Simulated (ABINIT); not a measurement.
# AlP (F-43m): a self-consistent loop beyond G0W0, cycle by cycle, part 3 of 3

How far does self-consistency move the gap of AlP (F-43m)?

ABINIT 10.8.3; LDA and many-body steps on it, plane waves. Known limits of the many-body steps: not at the basis limit; coarse k mesh.

So far. Step 11 (evGW, cycle 1): Against G0W0 in ABINIT (4×4×4 mesh, 201 bands, screening to 244.9 eV, Godby-Needs plasmon pole), the gap moves by +0.328 eV. Step 14 (evGW, cycle 2): Against the cycle before, the gap moves by +0.017 eV.

## 15. Screening, 4×4×4 mesh, 201 bands, screening to 244.9 eV

This step: RPA screening on LDA, plane waves, norm-conserving pseudopotentials.

Input file run.abi:

```
acell 3*1.0 Angstrom
rprim 
  -0.000000000000 2.736483713000 2.736483713000
  2.736483713000 -0.000000000000 2.736483713000
  2.736483713000 2.736483713000 -0.000000000000
ntypat 2
znucl 13 15
natom 2
typat 1 2
xred 
  0.000000000000 0.000000000000 0.000000000000
  0.750000000000 0.750000000000 0.750000000000
pp_dirpath "pseudos"
pseudos "Al.upf, P.upf"
ecut 18
ngkpt 4 4 4
nshiftk 1
shiftk 0 0 0
kptopt 1
chksymbreak 0
istwfk *1
occopt 1
irdwfk 1
optdriver 3
nband 201
ecuteps 9
inclvkb 2
awtr 1
symchi 1
gwcalctyp 10
mbpt_sciss 1.394 eV
nqptdm 1
qptdm 
  0 0 0
indata_prefix "in"
outdata_prefix "out"
tmpdata_prefix "tmp"
```

On the command line:

```bash
$ OMP_NUM_THREADS=1 mpirun -n 4 abinit run.abi > log
```

What it wrote:

```text
.Version 10.8.3 of ABINIT. v10.8.2 released Aug 2026.

 Symmetries : space group F-4 3 m (#216); Bravais cF (face-center cubic)
[... echo of the input left out ...]
== DATASET  1 ==================================================================
-   mpi_nproc: 4, omp_nthreads: 1 (-1 if OMP is not activated)

--- !DatasetInfo
iteration_state: {dtset: 1, }
dimensions: {natom: 2, nkpt: 8, mband: 201, nsppol: 1, nspinor: 1, nspden: 1, mpw: 1036, }
cutoff_energies: {ecut:  18.0, pawecutdg:  -1.0, }
[...]
[... chi0 elements left out ...]
 For q-point:  0.000010 0.000020 0.000030
  dielectric constant =   9.0817
  dielectric constant without local fields =  10.1233

  Average fulfillment of the sum rule on Im[epsilon] for q-point    1 :     97.70  [%]
[... wings left out ...]
== END DATASET(S) ==============================================================
================================================================================

 -outvars: echo values of variables after computation  --------
           etotal      0.0000000000E+00
            nband         201
             nkpt           8
          spgroup         216
 [... the other variables as echoed above ...]

 Calculation completed.
```

Elapsed: 3.2 s, on 4 MPI ranks of Arm Neoverse V2, shared host; peak memory 0.64 GiB; 13 s of CPU time.

This step gave:

- ε∞ with local fields, on this mesh, along the program's q direction: 9.082
- the same without local fields: 10.12
- plasma frequency: 16.41 eV
- plane waves in the screening matrix: 339

This screening uses the functional's bands under a rigid shift, the mean opening of the cycle before.

## 16. Screening, 4×4×4 mesh, 201 bands, screening to 244.9 eV

This step: RPA screening on LDA from quasiparticle energies, plane waves, norm-conserving pseudopotentials.

run.abi: that of step 15 with these lines changed.

```diff
@@ -29,7 +29,13 @@
 symchi 1
+irdqps 1
 gwcalctyp 10
-mbpt_sciss 1.394 eV
-nqptdm 1
+nqptdm 7
 qptdm 
-  0 0 0
+  0.2500000000 0.0000000000 0.0000000000
+  0.5000000000 0.0000000000 0.0000000000
+  0.2500000000 0.2500000000 0.0000000000
+  0.5000000000 0.2500000000 0.0000000000
+  -0.2500000000 0.2500000000 0.0000000000
+  0.5000000000 0.5000000000 0.0000000000
+  -0.2500000000 0.5000000000 0.2500000000
 indata_prefix "in"
```

Input file mrgscr.stdin:

```
2
merged
q0_SCR
out_SCR
1
```

On the command line:

```bash
$ OMP_NUM_THREADS=1 mpirun -n 4 abinit run.abi > log; mrgscr < mrgscr.stdin
```

What it wrote:

```text
.Version 10.8.3 of ABINIT. v10.8.2 released Aug 2026.

 Symmetries : space group F-4 3 m (#216); Bravais cF (face-center cubic)
[... echo of the input left out ...]
== DATASET  1 ==================================================================
-   mpi_nproc: 4, omp_nthreads: 1 (-1 if OMP is not activated)

--- !DatasetInfo
iteration_state: {dtset: 1, }
dimensions: {natom: 2, nkpt: 8, mband: 201, nsppol: 1, nspinor: 1, nspden: 1, mpw: 1036, }
cutoff_energies: {ecut:  18.0, pawecutdg:  -1.0, }
[...]
q-point number  1        q = ( 0.250000, 0.000000, 0.000000) [r.l.u.]
--------------------------------------------------------------------------------
[... chi0 elements left out ...]
  Average fulfillment of the sum rule on Im[epsilon] for q-point    2 :    106.09  [%]

--------------------------------------------------------------------------------
  q-point number  2        q = ( 0.500000, 0.000000, 0.000000) [r.l.u.]
--------------------------------------------------------------------------------
[... chi0 elements left out ...]
  Average fulfillment of the sum rule on Im[epsilon] for q-point    3 :    100.69  [%]

 [... 5 further q-points ...]
```

It took 15 s on 4 MPI ranks; peak memory 0.67 GiB.

Numbers from this step:

```yaml
plasma_frequency: 16.41 eV
plane_waves_in_the_screening_matrix: 339
```

This screening reads the quasiparticle levels of the cycle before.

## 17. evGW, cycle 3

This step: evGW on LDA, plane waves, norm-conserving pseudopotentials.

run.abi: that of step 16 with these lines changed.

```diff
@@ -23,12 +23,10 @@
 irdwfk 1
-optdriver 3
+optdriver 4
 nband 201
-ecuteps 9
-inclvkb 2
-awtr 1
-symchi 1
-irdqps 1
 gwcalctyp 10
-nqptdm 7
-qptdm 
+ecutsigx 18
+symsigma 1
+nkptgw 8
+kptgw 
+  0.0000000000 0.0000000000 0.0000000000
   0.2500000000 0.0000000000 0.0000000000
@@ -40,2 +38,15 @@
   -0.2500000000 0.5000000000 0.2500000000
+bdgw 
+  1 8
+  1 8
+  1 8
+  1 8
+  1 8
+  1 8
+  1 8
+  1 8
+ecuteps 9
+irdscr 1
+ppmodel 1
+irdqps 1
 indata_prefix "in"
```

On the command line:

```bash
$ OMP_NUM_THREADS=1 mpirun -n 4 abinit run.abi > log
```

What it wrote:

```text
.Version 10.8.3 of ABINIT. v10.8.2 released Aug 2026.

 Symmetries : space group F-4 3 m (#216); Bravais cF (face-center cubic)
[... echo of the input left out ...]
== DATASET  1 ==================================================================
-   mpi_nproc: 4, omp_nthreads: 1 (-1 if OMP is not activated)

--- !DatasetInfo
iteration_state: {dtset: 1, }
dimensions: {natom: 2, nkpt: 8, mband: 201, nsppol: 1, nspinor: 1, nspden: 1, mpw: 1036, }
cutoff_energies: {ecut:  18.0, pawecutdg:  -1.0, }
[...]
.  kptgw no:  3; Maximum DeltaE = (   0.019   0.002) for band index:  1
[...]
.  kptgw no:  7; Maximum DeltaE = (  -0.090   0.014) for band index:  1
.  kptgw no:  8; Maximum DeltaE = (   0.009  -0.004) for band index:  1

== END DATASET(S) ==============================================================
================================================================================

 -outvars: echo values of variables after computation  --------
           etotal      0.0000000000E+00
            nband         201
             nkpt           8
          spgroup         216
 [... the other variables as echoed above ...]

 Calculation completed.
```

It took 4.5 min on 4 MPI ranks; peak memory 0.93 GiB.

Numbers from this step:

- quasiparticle gap on the mesh: 2.788 eV
- gap of the density functional on the mesh: 1.463 eV
- k of the valence top: 0, 0, 0
- k of the conduction bottom: 0.5, 0.5, 0
- least direct quasiparticle gap on the computed points: 4.361 eV

Against the cycle before, the gap moves by +0.001 eV.

## 18. Side by side

Times are wall times on 4 MPI ranks of Arm Neoverse V2, shared host, good to a factor of about two. A run's time includes the screening step that it read.

```
           run   mesh  bands  screening cutoff (eV)  DFT gap (eV)  gap on the mesh (eV)  direct (eV)  ε∞ used     time
          G0W0  4×4×4    201                  244.9         1.463                 2.442        3.996    11.57     57 s
evGW0, cycle 1  4×4×4    201                  244.9         1.463                 2.740        4.294    11.57  4.8 min
evGW0, cycle 2  4×4×4    201                  244.9         1.463                 2.581        4.137    11.57  4.8 min
evGW0, cycle 3  4×4×4    201                  244.9         1.463                 2.603        4.158    11.57  4.9 min
evGW0, cycle 4  4×4×4    201                  244.9         1.463                 2.599        4.154    11.57  4.9 min
 evGW, cycle 1  4×4×4    201                  244.9         1.463                 2.770        4.344     9.39  4.9 min
 evGW, cycle 2  4×4×4    201                  244.9         1.463                 2.787        4.359     9.11  4.8 min
 evGW, cycle 3  4×4×4    201                  244.9         1.463                 2.788        4.361     9.08  4.8 min
```

## 19. Results

| Property | Result |
| --- | --- |
| G0W0 | 2.442 eV |
| evGW0, cycle 1 | 2.740 eV |
| evGW0, cycle 2 | 2.581 eV |
| evGW0, cycle 3 | 2.603 eV |
| evGW0, cycle 4 | 2.599 eV |
| evGW, cycle 1 | 2.770 eV |
| evGW, cycle 2 | 2.787 eV |
| evGW, cycle 3 | 2.788 eV |
| known limits | not at the basis limit; coarse k mesh |

**Reading.** Only the bands that the input lists are updated; the others, empty or deep, keep the functional's energies or take a rigid shift. The evGW loop starts from the last levels of evGW0, so its cycles and time come on top of those. evGW0 ends at 2.60 eV, +0.16 eV from G0W0, after 4 cycles that took 18 min beside the first screening; the last moved the gap by 0.004 eV. evGW ends at 2.79 eV, +0.35 eV from G0W0, after 3 cycles that took 15 min beside the first screening; the last moved the gap by 0.001 eV. The first cycle of evGW0 takes the full correction, without the factor Z, so it overshoots the one-shot value. Bands and cutoff are finite, so the gap is not at the basis limit. The miss can reach some tenths of an eV and take either sign; the mesh is an error of its own. The 4×4×4 mesh is coarse for this cell, which bears on the long-range parts of exchange and screening. In the updated screening the q = 0 part is built from Kohn-Sham bands under a rigid shift, the other q from the quasiparticle levels.

[Paths, hosts, dates, memory and timing lines, banners, echoed tables and standing remarks are left out of the program output.]

[Logs are printed without paths, hosts, clocks, repeated set-up lines and the standing remarks that a program may print on its own settings, such as how far it seeks lower states.]

[Runs of the session that timed out or met a known fault of the program may be left out.]

[Hosts, paths, dates, database ids (printed as entryN), source tags and the programs' standing remarks are cut or masked in the printed files.]

[G0W0 gaps are taken among the corrected bands and points alone; a level outside them can change the order at an edge.]

[Where the unnamed code stands beside ABINIT at settings called matched, ABINIT's density can come from a denser mesh and the files from another edition; pairs whose starting gaps differed by over 0.03 eV were left out, so agreement reads better than it is.]
